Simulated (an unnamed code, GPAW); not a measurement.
## Polarisability and absorbance of two-dimensional BaSrP (model structure)

Wanted: the polarisability per area and the absorbance of a BaSrP (model structure) sheet. The cell was made here by substitution or stacking, whether or not such a phase is known. The cell is first relaxed with the unnamed code.

Calculated with GPAW 26.7.0; DFT, PBE, plane-wave PAW (GPAW data sets), scalar-relativistic, RPA, optical limit.

### 1. The structure

The cell holds 3 atoms: 1 Ba, 1 Sr and 1 P. Its edges and angles: a = 4.205 Å, b = 4.205 Å, c = 29.948 Å, α = 90.0°, β = 90.0°, γ = 60.0°. All N replaced by P in a single layer of BaSrN. Vacuum lies along c. The height across the vacuum is the one that the program set for its solve, not the one typed.

Coordinates:

```cif
data_structure
_symmetry_space_group_name_H-M 'P 1'
_symmetry_Int_Tables_number 1
_cell_length_a 4.2049
_cell_length_b 4.2049
_cell_length_c 29.9476
_cell_angle_alpha 90.000
_cell_angle_beta 90.000
_cell_angle_gamma 60.000
_cell_volume 458.58
loop_
_atom_site_label
_atom_site_type_symbol
_atom_site_fract_x
_atom_site_fract_y
_atom_site_fract_z
_atom_site_occupancy
Ba1 Ba 0.66667 0.66667 0.26389 1
Sr2 Sr 0.33333 0.33333 0.36653 1
P3 P 0.00000 0.00000 0.31806 1
```

### 2. Relaxation

The structure was built or cut out here, so it is relaxed before any spectrum is computed.

This step: DFT, PBE, plane-wave PAW, default files, scalar-relativistic, relaxation (unnamed code).

The input, input.yaml:

```yaml
crystal:
  lattice:
    - [4.204934142, 0.0, 0.0]
    - [2.102467071, 3.6415797882, 0.0]
    - [0.0, 0.0, 18.87980289]
  atoms:
    - { symbol: Ba, position: [0.6666666667, 0.6666666667, 0.41859594] }
    - { symbol: Sr, position: [0.3333333333, 0.3333333333, 0.58140406] }
    - { symbol: P, position: [0.0, 0.0, 0.50451926] }
  periodic: [true, true, false]
kpoints:
  mp_grid: { grid: [6, 6, 1] }
scf:
  occupations: { method: fermi_dirac, width: 0.05 }
hamiltonian:
  xc: pbe
output:
  forces: true
  stress: true
  write_density: true
  write_potential: true
  elf: true
  volumetric_format: npy
relax:
  f_tol: 0.02
  max_steps: 50
  cell: {}
```

Launch:

```console
$ dft run input.yaml --threads 1 --pin off --max-ram 4096MiB --backend cpu --events-out ev --progress --plain --runs-dir out
```

Numbers of over 12 decimals in the logs are rounded to 6 here.

The program printed:

```text
Warning: crystal.periodic: the lattice vector that does not repeat stood 0.000° off the slab's normal, 18.880 Å along it as the deck builds it. The run solves the slab on a vector along the normal, 29.948 Å long, with every atom where it was (on the deck's vector they left 15.81 Å outside them, and the widest stretch free of ions among them is 1.62 Å). A fractional position that the run reports is one of the run's ce [...]
crystal.periodic: the lattice vector that does not repeat stood 0.000° off the slab's normal, 18.880 Å along it as the deck builds it. The run solves the slab on a vector along the normal, 29.948 Å long, with every atom where it was (on the deck's vector they left 15.81 Å outside them, and the widest stretch free of ions among them is 1.62 Å). A fractional position that the run reports is one of the run's cell, which [...]
Engine: dft, aarch64-unknown-linux-gnu
Pseudopotentials: kind: paw
Pseudopotential: Ba, paw, valence charge 10, recommended cutoff 420 eV (normal), Ba.paw
Pseudopotential: Sr, paw, valence charge 10, recommended cutoff 420 eV (normal), Sr.paw
Pseudopotential: P, paw, valence charge 5, recommended cutoff 420 eV (normal), P.paw
Functional definition: PBE
  parameter kappa = 0.804
  parameter beta = 0.066725
  exchange = pbe_x(kappa = kappa, mu = beta*pi^2/3)
  correlation = pbe_c(beta = beta)
Crystal: 3 atoms, lattice volume = 458.575 Å³
Basis set: ecut = 420 eV, 8855 PW (Γ), exchange–correlation on 60×60×432 points (8 copies of the dense FFT grid, shifted against one another)
Bands: 17, of which v1, the nominal top of the filled ones, is band 13 counted from 1 (12 counted from 0)
Symmetry: 6 space group operations
Space group: P3m1 (ITA 156), of the structure as read, at distance tolerance 7.7e-5 Å
k-points: 7 of 36 (time reversal used)
Non-local potential: Ba, projectors of the file, l = 0: 3, l = 1: 2, l = 2: 2, l = 3: 2
Non-local potential: Sr, projectors of the file, l = 0: 3, l = 1: 2, l = 2: 2
Non-local potential: P, projectors of the file, l = 0: 2, l = 1: 2, l = 2: 2
PAW form: soft (Blöchl's): semilocal exchange-correlation on the pseudo side does not see the compensation charge
PAW one-centre angular grid: Ba, 194 points (default); XC on 64 Gauss nodes
PAW one-centre angular grid: Sr, 110 points (default); XC on 64 Gauss nodes
PAW one-centre angular grid: P, 110 points (default); XC on 64 Gauss nodes
Initial density: superposition of atomic densities (neutral atoms: chi_scale 0, normalization atom), corrected by the library's trained network
Initial wavefunctions: pseudopotential atomic-orbital guess
Functional: x = pbe(κ = 0.804, μ = 0.219515), c = pbe(β = 0.066725)
SCF iter   1: F=—  HF=-10250.980420 eV  |F-HF|=—  |Δ(HF+E_count)|=         —  Δρ=1.71e-3  dr2=2.79e-1  ethr=1.77e-3  ⟨swp⟩=22.1  Hψ=1566  notcnv=0
preconditioner: auto → LDOS  [metal: Δε(μ)=0.098 eV  Ē_g=3.409 eV  σ=0.050 eV  W_gap=0.45  n_scr=16 (ndim 8)  ℏωp=4.6 eV  f_vac=0.678  D(μ)=3.58/eV (n_scr^D=10)  β→1.0]
SCF iter   2: F=—  HF=-10250.960524 eV  |F-HF|=—  |Δ(HF+E_count)|=   1.99e-2  Δρ=8.35e-4  dr2=1.37e-2  ethr=1.11e-3  ⟨swp⟩=3.4  Hψ=211  notcnv=0
SCF iter   3: F=—  HF=-10250.962768 eV  |F-HF|=—  |Δ(HF+E_count)|=   2.24e-3  Δρ=4.35e-4  dr2=4.78e-3  ethr=5.48e-5  ⟨swp⟩=3.9  Hψ=268  notcnv=0
SCF iter   4: F=—  HF=-10250.962585 eV  |F-HF|=—  |Δ(HF+E_count)|=   1.83e-4  Δρ=1.30e-4  dr2=3.22e-4  ethr=1.91e-5  ⟨swp⟩=2.3  Hψ=181  notcnv=0
SCF iter   5: F=—  HF=-10250.962624 eV  |F-HF|=—  |Δ(HF+E_count)|=   3.91e-5  Δρ=5.69e-5  dr2=1.15e-4  ethr=1.29e-6  ⟨swp⟩=3.3  Hψ=225  notcnv=0
SCF iter   6: F=—  HF=-10250.962629 eV  |F-HF|=—  |Δ(HF+E_count)|=   5.31e-6  Δρ=1.90e-5  dr2=1.16e-5  ethr=4.60e-7  ⟨swp⟩=2.1  Hψ=145  notcnv=0
SCF iter   7: F=—  HF=-10250.962516 eV  |F-HF|=—  |Δ(HF+E_count)|=   1.13e-4  Δρ=8.01e-6  dr2=1.54e-6  ethr=4.63e-8  ⟨swp⟩=3.1  Hψ=232  notcnv=0
SCF iter   8: F=—  HF=-10250.962516 eV  |F-HF|=—  |Δ(HF+E_count)|=   1.66e-7  Δρ=3.23e-6  dr2=1.85e-7  ethr=6.15e-9  ⟨swp⟩=3.1  Hψ=228  notcnv=0
SCF iter   9: F=-10250.962516 eV  HF=-10250.962516 eV  |F-HF|=1.03e-8  |Δ(HF+E_count)|=   8.80e-8  Δρ=1.31e-6  dr2=5.79e-8  ethr=4.00e-10  ⟨swp⟩=15.6  Hψ=1201  notcnv=0
SCF 1 converged in 9 iterations: F = -10250.962516 eV  dr2 = 5.79e-8
  greatest PAW one-centre occupation: 0.987 electrons in one spin orbital (limit 2), on the Sr atom at site 1 (counted from 0), in its partial waves of l = 0
relax step   1: F+E_penalty+E_count = -10250.96251603 eV  Δ(F+E_penalty+E_count) = +0.000e0 eV  max|allowed force component| = 1.610e0 eV/Å  Δτ_max = 0.0000 Å  P = +5.786 N/m  Ω = 458.575 Å³  fix = [c, alpha, beta]  reactions: c +0.000 N/m  (9 SCF iters, dr2 threshold 1.00e-7 eV, accepted)
Crystal: 3 atoms, lattice volume = 468.771 Å³
Basis set: ecut = 420 eV, 9167 PW (Γ), exchange–correlation on 60×60×432 points (8 copies of the dense FFT grid, shifted against one another)
Initial density: handed on by an earlier stage of this run
Initial wavefunctions: those handed on with the density
iter 1 solved again at ethr=1.18e-3 eV; its pass at ethr=3.10e-3 eV (dr2=2.95e-1 eV) is discarded
SCF iter   1: F=—  HF=-10251.372262 eV  |F-HF|=—  |Δ(HF+E_count)|=         —  Δρ=4.32e-3  dr2=2.99e-1  ethr=1.18e-3  ⟨swp⟩=2.0  Hψ=1315  notcnv=0
preconditioner: auto → LDOS  [metal: Δε(μ)=0.095 eV  Ē_g=4.379 eV  σ=0.050 eV  W_gap=0.44  n_scr=14 (ndim 8)  ℏωp=5.1 eV  f_vac=0.665  D(μ)=4.58/eV (n_scr^D=12)  β→1.0]
SCF iter   2: F=—  HF=-10251.319587 eV  |F-HF|=—  |Δ(HF+E_count)|=   5.27e-2  Δρ=1.73e-3  dr2=1.77e-2  ethr=1.18e-3  ⟨swp⟩=4.7  Hψ=297  notcnv=0
SCF iter   3: F=—  HF=-10251.319908 eV  |F-HF|=—  |Δ(HF+E_count)|=   3.21e-4  Δρ=5.37e-4  dr2=5.78e-3  ethr=7.09e-5  ⟨swp⟩=3.3  Hψ=343  notcnv=0
SCF iter   4: F=—  HF=-10251.319402 eV  |F-HF|=—  |Δ(HF+E_count)|=   5.06e-4  Δρ=2.64e-4  dr2=1.15e-3  ethr=2.31e-5  ⟨swp⟩=3.0  Hψ=213  notcnv=0
SCF iter   5: F=—  HF=-10251.319305 eV  |F-HF|=—  |Δ(HF+E_count)|=   9.61e-5  Δρ=7.60e-5  dr2=1.05e-4  ethr=4.61e-6  ⟨swp⟩=3.0  Hψ=174  notcnv=0
SCF iter   6: F=—  HF=-10251.319244 eV  |F-HF|=—  |Δ(HF+E_count)|=   6.10e-5  Δρ=3.26e-5  dr2=3.16e-5  ethr=4.21e-7  ⟨swp⟩=3.0  Hψ=232  notcnv=0
SCF iter   7: F=—  HF=-10251.319255 eV  |F-HF|=—  |Δ(HF+E_count)|=   1.08e-5  Δρ=1.67e-5  dr2=4.42e-6  ethr=1.27e-7  ⟨swp⟩=2.7  Hψ=198  notcnv=0
SCF iter   8: F=—  HF=-10251.319258 eV  |F-HF|=—  |Δ(HF+E_count)|=   2.28e-6  Δρ=8.37e-6  dr2=1.46e-6  ethr=1.77e-8  ⟨swp⟩=3.0  Hψ=232  notcnv=0
SCF iter   9: F=—  HF=-10251.319258 eV  |F-HF|=—  |Δ(HF+E_count)|=   4.91e-7  Δρ=3.05e-6  dr2=3.27e-7  ethr=5.85e-9  ⟨swp⟩=2.7  Hψ=194  notcnv=0
[...]
SCF iter   2: F=—  HF=-10251.433128 eV  |F-HF|=—  |Δ(HF+E_count)|=   9.94e-3  Δρ=5.26e-4  dr2=1.54e-2  ethr=2.90e-4  ⟨swp⟩=2.1  Hψ=149  notcnv=0
SCF iter   3: F=—  HF=-10251.433701 eV  |F-HF|=—  |Δ(HF+E_count)|=   5.72e-4  Δρ=2.25e-4  dr2=5.14e-4  ethr=6.18e-5  ⟨swp⟩=3.0  Hψ=227  notcnv=0
SCF iter   4: F=—  HF=-10251.433806 eV  |F-HF|=—  |Δ(HF+E_count)|=   1.05e-4  Δρ=1.00e-4  dr2=1.39e-4  ethr=2.06e-6  ⟨swp⟩=3.0  Hψ=249  notcnv=0
SCF iter   5: F=—  HF=-10251.433724 eV  |F-HF|=—  |Δ(HF+E_count)|=   8.23e-5  Δρ=3.34e-5  dr2=2.23e-5  ethr=5.56e-7  ⟨swp⟩=2.4  Hψ=199  notcnv=0
SCF iter   6: F=—  HF=-10251.433738 eV  |F-HF|=—  |Δ(HF+E_count)|=   1.41e-5  Δρ=2.34e-5  dr2=5.64e-6  ethr=8.90e-8  ⟨swp⟩=2.4  Hψ=231  notcnv=0
SCF iter   7: F=—  HF=-10251.433739 eV  |F-HF|=—  |Δ(HF+E_count)|=   1.22e-6  Δρ=6.75e-6  dr2=1.41e-6  ethr=2.25e-8  ⟨swp⟩=2.6  Hψ=215  notcnv=0
SCF iter   8: F=—  HF=-10251.433739 eV  |F-HF|=—  |Δ(HF+E_count)|=   5.79e-7  Δρ=4.01e-6  dr2=5.53e-7  ethr=5.65e-9  ⟨swp⟩=2.3  Hψ=170  notcnv=0
SCF iter   9: F=-10251.433739 eV  HF=-10251.433740 eV  |F-HF|=1.23e-7  |Δ(HF+E_count)|=   1.41e-7  Δρ=1.45e-6  dr2=1.65e-7  ethr=1.20e-9  ⟨swp⟩=15.6  Hψ=1257  notcnv=0
SCF 3 converged in 9 iterations: F = -10251.433739 eV  dr2 = 1.65e-7
relax step   3: F+E_penalty+E_count = -10251.43373940 eV  Δ(F+E_penalty+E_count) = -1.145e-1 eV  max|allowed force component| = 1.832e-2 eV/Å  Δτ_max = 0.0427 Å  P = +1.355 N/m  Ω = 496.857 Å³  energy of the carried Pulay correction = -2.568e-4 eV  fix = [c, alpha, beta]  reactions: c +0.000 N/m  (9 SCF iters, dr2 threshold 3.00e-7 eV, accepted)
[...]
relax step   4: F+E_penalty+E_count = -10251.48276318 eV  Δ(F+E_penalty+E_count) = -4.902e-2 eV  max|allowed force component| = 1.502e-2 eV/Å  Δτ_max = 0.0490 Å  P = +0.112 N/m  Ω = 529.861 Å³  energy of the carried Pulay correction = -4.623e-4 eV  fix = [c, alpha, beta]  reactions: c +0.000 N/m  (9 SCF iters, dr2 threshold 3.00e-7 eV, accepted)
[...]
relax step   5: F+E_penalty+E_count = -10251.48329432 eV  Δ(F+E_penalty+E_count) = -5.311e-4 eV  max|allowed force component| = 9.784e-3 eV/Å  Δτ_max = 0.0074 Å  P = +0.001 N/m  Ω = 533.524 Å³  energy of the carried Pulay correction = -4.843e-4 eV  fix = [c, alpha, beta]  reactions: c +0.000 N/m  (7 SCF iters, dr2 threshold 1.82e-8 eV, accepted)
Basis set: ecut = 420 eV, 10427 PW (Γ), exchange–correlation on 64×64×432 points (8 copies of the dense FFT grid, shifted against one another)
Initial wavefunctions: pseudopotential atomic-orbital guess (no wavefunctions were taken with the density)
iter 1 solved again at ethr=1.47e-6 eV; its pass at ethr=3.10e-3 eV (dr2=3.67e-4 eV) is discarded
SCF iter   1: F=—  HF=-10251.484994 eV  |F-HF|=—  |Δ(HF+E_count)|=         —  Δρ=4.59e-5  dr2=1.27e-6  ethr=1.47e-6  ⟨swp⟩=5.9  Hψ=1969  notcnv=0
eigensolver tolerance schedule: the retry pair's looser diagonalisation over-reported the residual by 288.67 of it (diagonalisation noise at 0.16 of the residual, at the tolerance the schedule requests for it); recorded, not acted on — ethr = c·dr2/N_el stays at c = 1.0e-1
preconditioner: auto → LDOS  [metal: Δε(μ)=0.015 eV  Ē_g=3.068 eV  σ=0.050 eV  W_gap=0.07  n_scr=32 (ndim 8)  ℏωp=4.3 eV  f_vac=0.667  D(μ)=5.74/eV (n_scr^D=12)  β→1.0]
SCF iter   2: F=—  HF=-10251.485148 eV  |F-HF|=—  |Δ(HF+E_count)|=   1.54e-4  Δρ=4.16e-6  dr2=1.81e-7  ethr=5.06e-9  ⟨swp⟩=3.9  Hψ=309  notcnv=0
SCF iter   3: F=—  HF=-10251.485149 eV  |F-HF|=—  |Δ(HF+E_count)|=   7.28e-8  Δρ=1.70e-6  dr2=2.74e-8  ethr=7.26e-10  ⟨swp⟩=2.1  Hψ=211  notcnv=0
SCF iter   4: F=—  HF=-10251.485149 eV  |F-HF|=—  |Δ(HF+E_count)|=   1.12e-9  Δρ=3.73e-7  dr2=1.13e-8  ethr=1.09e-10  ⟨swp⟩=3.4  Hψ=266  notcnv=0
SCF iter   5: F=—  HF=-10251.485149 eV  |F-HF|=—  |Δ(HF+E_count)|=   1.44e-9  Δρ=4.96e-7  dr2=4.27e-9  ethr=4.51e-11  ⟨swp⟩=1.9  Hψ=193  notcnv=0
SCF iter   6: F=—  HF=-10251.485149 eV  |F-HF|=—  |Δ(HF+E_count)|=   1.31e-9  Δρ=1.45e-7  dr2=5.89e-10  ethr=1.71e-11  ⟨swp⟩=2.0  Hψ=175  notcnv=0
SCF iter   7: F=—  HF=-10251.485149 eV  |F-HF|=—  |Δ(HF+E_count)|=  1.73e-10  Δρ=4.49e-8  dr2=8.56e-11  ethr=2.35e-12  ⟨swp⟩=1.9  Hψ=153  notcnv=0
SCF iter   8: F=-10251.485149 eV  HF=-10251.485149 eV  |F-HF|=8.55e-11  |Δ(HF+E_count)|=  7.28e-12  Δρ=2.45e-8  dr2=1.30e-11  ethr=1.00e-12  ⟨swp⟩=14.0  Hψ=959  notcnv=0
SCF 6 converged in 8 iterations: F = -10251.485149 eV  dr2 = 1.30e-11
relax step   6: F+E_penalty+E_count = -10251.48514854 eV  Δ(F+E_penalty+E_count) = -1.854e-3 eV  max|allowed force component| = 1.010e-2 eV/Å  Δτ_max = 0.0000 Å  P = +0.025 N/m  Ω = 533.524 Å³  fix = [c, alpha, beta]  reactions: c +0.000 N/m  stress off target by 2.54e-2 N/m on what of the cell is left free  SCF on the basis re-selected at this cell (its energy is not comparable with the rows above)  (8 SCF iters)
basis re-selected at this cell: Δ(F+E_penalty+E_count) = -1.854e-3 eV, ΔP = +0.025 N/m vs the last step (what re-selecting the basis moved, of the pressure what is left beyond the Pulay correction that the steps carried, after the strain that the cell walked since its last selection, with what the two solves' SCF thresholds leave and, on support functions, any second-order correction that the steps lacked; it is no measure of the basis error at this ecutwfc). The dense FFT grid was sized anew with the basis: this SCF ran on 32×32×216 points, the steps before it on 30×30×216, so part of this shift can come from that change (see relax.cell in the input reference). [rest of the remark cut]
SCF converged after 8 iterations
Free energy (F): -10251.485149 eV
Harris-Foulkes:  -10251.485149 eV  (|F-HF|=8.55e-11)
Internal energy: -10251.442557 eV  (E = F + TS)
E sigma→0 (E₀):  -10251.463853 eV
Entropy (-TS):   -0.042592 eV (-14.197 meV/atom)
Fermi energy:    -2.828503 eV
--- Per-component energies (eV) ---
  E_band       = -427.918750
  E_kinetic    = 481.426137
  E_local      = -19160.522399  (includes V_loc(G=0)·N_el)
  E_nonlocal   = 293.101709
  E_hartree    = 9199.205507
  E_xc         = -401.382640
  E_vxc        = -356.422002  (∫ρ·V_xc dr)
  E_paw        = -8489.842715  (= ΣΔE_a)
  E_vpaw       = -83.913480  (= ΣTr[D̂ρ^β])
  E_aug_tail   = 0.000000  (compensation charges beyond the density's cutoff)
  E_ewald      = 7826.571844
  E_smearing   = -0.042592  (= −TS)
  E_closure    = -0.000000  (closes the sum)
  Σ components = -10251.485149   (vs F -10251.485149, Δ=0.00e0)
--- Forces (eV/Å), atoms counted from 1 ---
  atom   1  Ba     0.00000000    -0.00000000     0.00105973
  atom   2  Sr     0.00000000    -0.00000000    -0.01009768
  atom   3  P     -0.00000000     0.00000000     0.00903994
  max |Σ_I F_I| component: 1.99e-6 eV/Å
--- 2D stress c σ (N/m, compression-positive) ---
        0.025402       0.000000      -0.000000
       -0.000000       0.025402      -0.000000
       -0.000000      -0.000000       0.000000
  P = ½ c Tr σ = 0.0254 N/m
--- Band table (eV; the first three rows and the last of 7) ---
  k-point 0: bands = [... 9 lower, -5.9918, -4.6725, -4.6725, -3.7221, -2.9300, -1.5421, -1.1785, -1.1785]
  k-point 1: bands = [... 9 lower, -5.7241, -5.1053, -4.6492, -3.2381, -2.8513, -1.9224, -1.3272, -0.8925]
  k-point 2: bands = [... 9 lower, -5.6646, -5.0269, -4.6326, -2.8272, -2.5078, -2.3814, -1.1149, -0.7269]
  k-point 6: bands = [... 9 lower, -5.3575, -5.1427, -4.7677, -2.1629, -2.0624, -1.9853, -1.1307, -0.5998]
  the weakly bound empty levels are not read free of the cell's end (no_gap_told)
--- Relaxed structure (5 steps of the walk, 5 accepted, 1 SCFs on fresh bases) ---
  F+E_penalty+E_count = -10251.48514854 eV   max|allowed force component| = 1.010e-2 eV/Å   (the final SCF, on the basis selected at the relaxed cell)
  cell:  # Å, volume = 533.5243 Å³
    - [4.535561, 0, 0]
    - [2.267780, 3.927911, 0]
    - [0, 0, 29.947570]
  atoms:
    - { symbol: Ba, position: [0.666667, 0.666667, 0.260428] }
    - { symbol: Sr, position: [0.333333, 0.333333, 0.369285] }
    - { symbol: P, position: [-1.088085259104538e-19, 2.1761705182090754e-19, 0.318778] }
```

Run time: 52 s. Hardware: 1 thread of Arm Neoverse V1, shared host; peak memory 0.57 GiB.

With the open boundary the program solves in a cell lengthened to 29.9 Å along the normal; volumes below are of that cell.

Relaxation path:

```csv
step,energy less that of the first step (eV),largest force component (eV/Å),volume (Å³)
1,0.0000,1.6101,458.58
2,-0.3567,0.0517,468.77
3,-0.4712,0.0183,496.86
4,-0.5202,0.0150,529.86
5,-0.5208,0.0098,533.52
6*,-0.5226,0.0101,533.52
```

Relaxation steps marked * repeat the geometry before them on a plane-wave basis chosen anew for their cell, so energy and pressure can jump there.

Forces are held to the 6 operations that the run works with; a distortion that breaks them can't arise in this run.

```csv
cell as run,before,after,change
a (Å),4.205,4.536,+7.9 %
b (Å),4.205,4.536,+7.9 %
```

The atoms that moved most (Å, along periodic axes as changes of fractional coordinates times the final cell, across vacuum about the mean position):

```csv
atom,dx,dy,dz,length
Ba1,0.000,0.000,-0.104,0.104
Sr2,0.000,0.000,0.082,0.082
P3,0.000,0.000,0.021,0.021
```

The relaxed structure:

```cif
data_structure
_symmetry_space_group_name_H-M 'P 1'
_symmetry_Int_Tables_number 1
_cell_length_a 4.5356
_cell_length_b 4.5356
_cell_length_c 29.9476
_cell_angle_alpha 90.000
_cell_angle_beta 90.000
_cell_angle_gamma 60.000
_cell_volume 533.52
loop_
_atom_site_label
_atom_site_type_symbol
_atom_site_fract_x
_atom_site_fract_y
_atom_site_fract_z
_atom_site_occupancy
Ba1 Ba 0.66667 0.66667 0.26043 1
Sr2 Sr 0.33333 0.33333 0.36929 1
P3 P 0.00000 0.00000 0.31878 1
```

The relaxation ends with a largest force component of 0.010 eV/Å.

[end of part 1 of 2]

[Machine, clock and banner lines and Python warnings are left out of the logs.]

[Logs are printed without paths, hosts, clocks, repeated set-up lines and the standing remarks that a program may print on its own settings, such as how far it seeks lower states.]

[Hosts, paths, dates, database ids (printed as entryN), source tags and the programs' standing remarks are cut or masked in the printed files.]
